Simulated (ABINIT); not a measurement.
Planning a run of ABINIT 10.8.3 on Cs2SnBr6 (Fm-3m). The input:

```
acell 3*1.0 Angstrom
rprim 
  0.000000000000 5.413250000000 5.413250000000
  5.413250000000 0.000000000000 5.413250000000
  5.413250000000 5.413250000000 -0.000000000000
ntypat 3
znucl 55 50 35
natom 9
typat 1 1 2 3 3 3 3 3 3
xred 
  0.750000000000 0.750000000000 0.750000000000
  0.250000000000 0.250000000000 0.250000000000
  -0.000000000000 0.000000000000 0.000000000000
  0.241484632260 0.241484632260 0.758515367740
  0.758515367740 0.758515367740 0.241484632260
  0.758515367740 0.241484632260 0.241484632260
  0.241484632260 0.758515367740 0.241484632260
  0.241484632260 0.758515367740 0.758515367740
  0.758515367740 0.241484632260 0.758515367740
pp_dirpath "pseudos"
pseudos "Cs.upf, Sn.upf, Br.upf"
ecut 32
ngkpt 2 2 2
nshiftk 1
shiftk 0 0 0
kptopt 1
chksymbreak 0
iscf -2
irdden 1
istwfk *1
nband 255
nbdbuf 22
tolwfr 1e-09
nstep 60
prtvol 0
indata_prefix "in"
outdata_prefix "out"
tmpdata_prefix "tmp"
```

```sh
OMP_NUM_THREADS=1 mpirun -n 8 abinit run.abi > log
```

Estimate wall time and host memory on 8 MPI ranks of Arm Neoverse V2, shared host.

It took 5.6 min; on shared hardware allow 2.8 min to 11 min. Peak host memory was 1.1 GiB.

[Paths, hosts, dates, memory and timing lines, banners, echoed tables and standing remarks are left out of the program output.]

[Logs are printed without paths, hosts, clocks, repeated set-up lines and the standing remarks that a program may print on its own settings, such as how far it seeks lower states.]

[Runs of the session that timed out or met a known fault of the program may be left out.]

[Hosts, paths, dates, database ids (printed as entryN), source tags and the programs' standing remarks are cut or masked in the printed files.]

[G0W0 gaps are taken among the corrected bands and points alone; a level outside them can change the order at an edge.]

[Where the unnamed code stands beside ABINIT at settings called matched, ABINIT's density can come from a denser mesh and the files from another edition; pairs whose starting gaps differed by over 0.03 eV were left out, so agreement reads better than it is.]
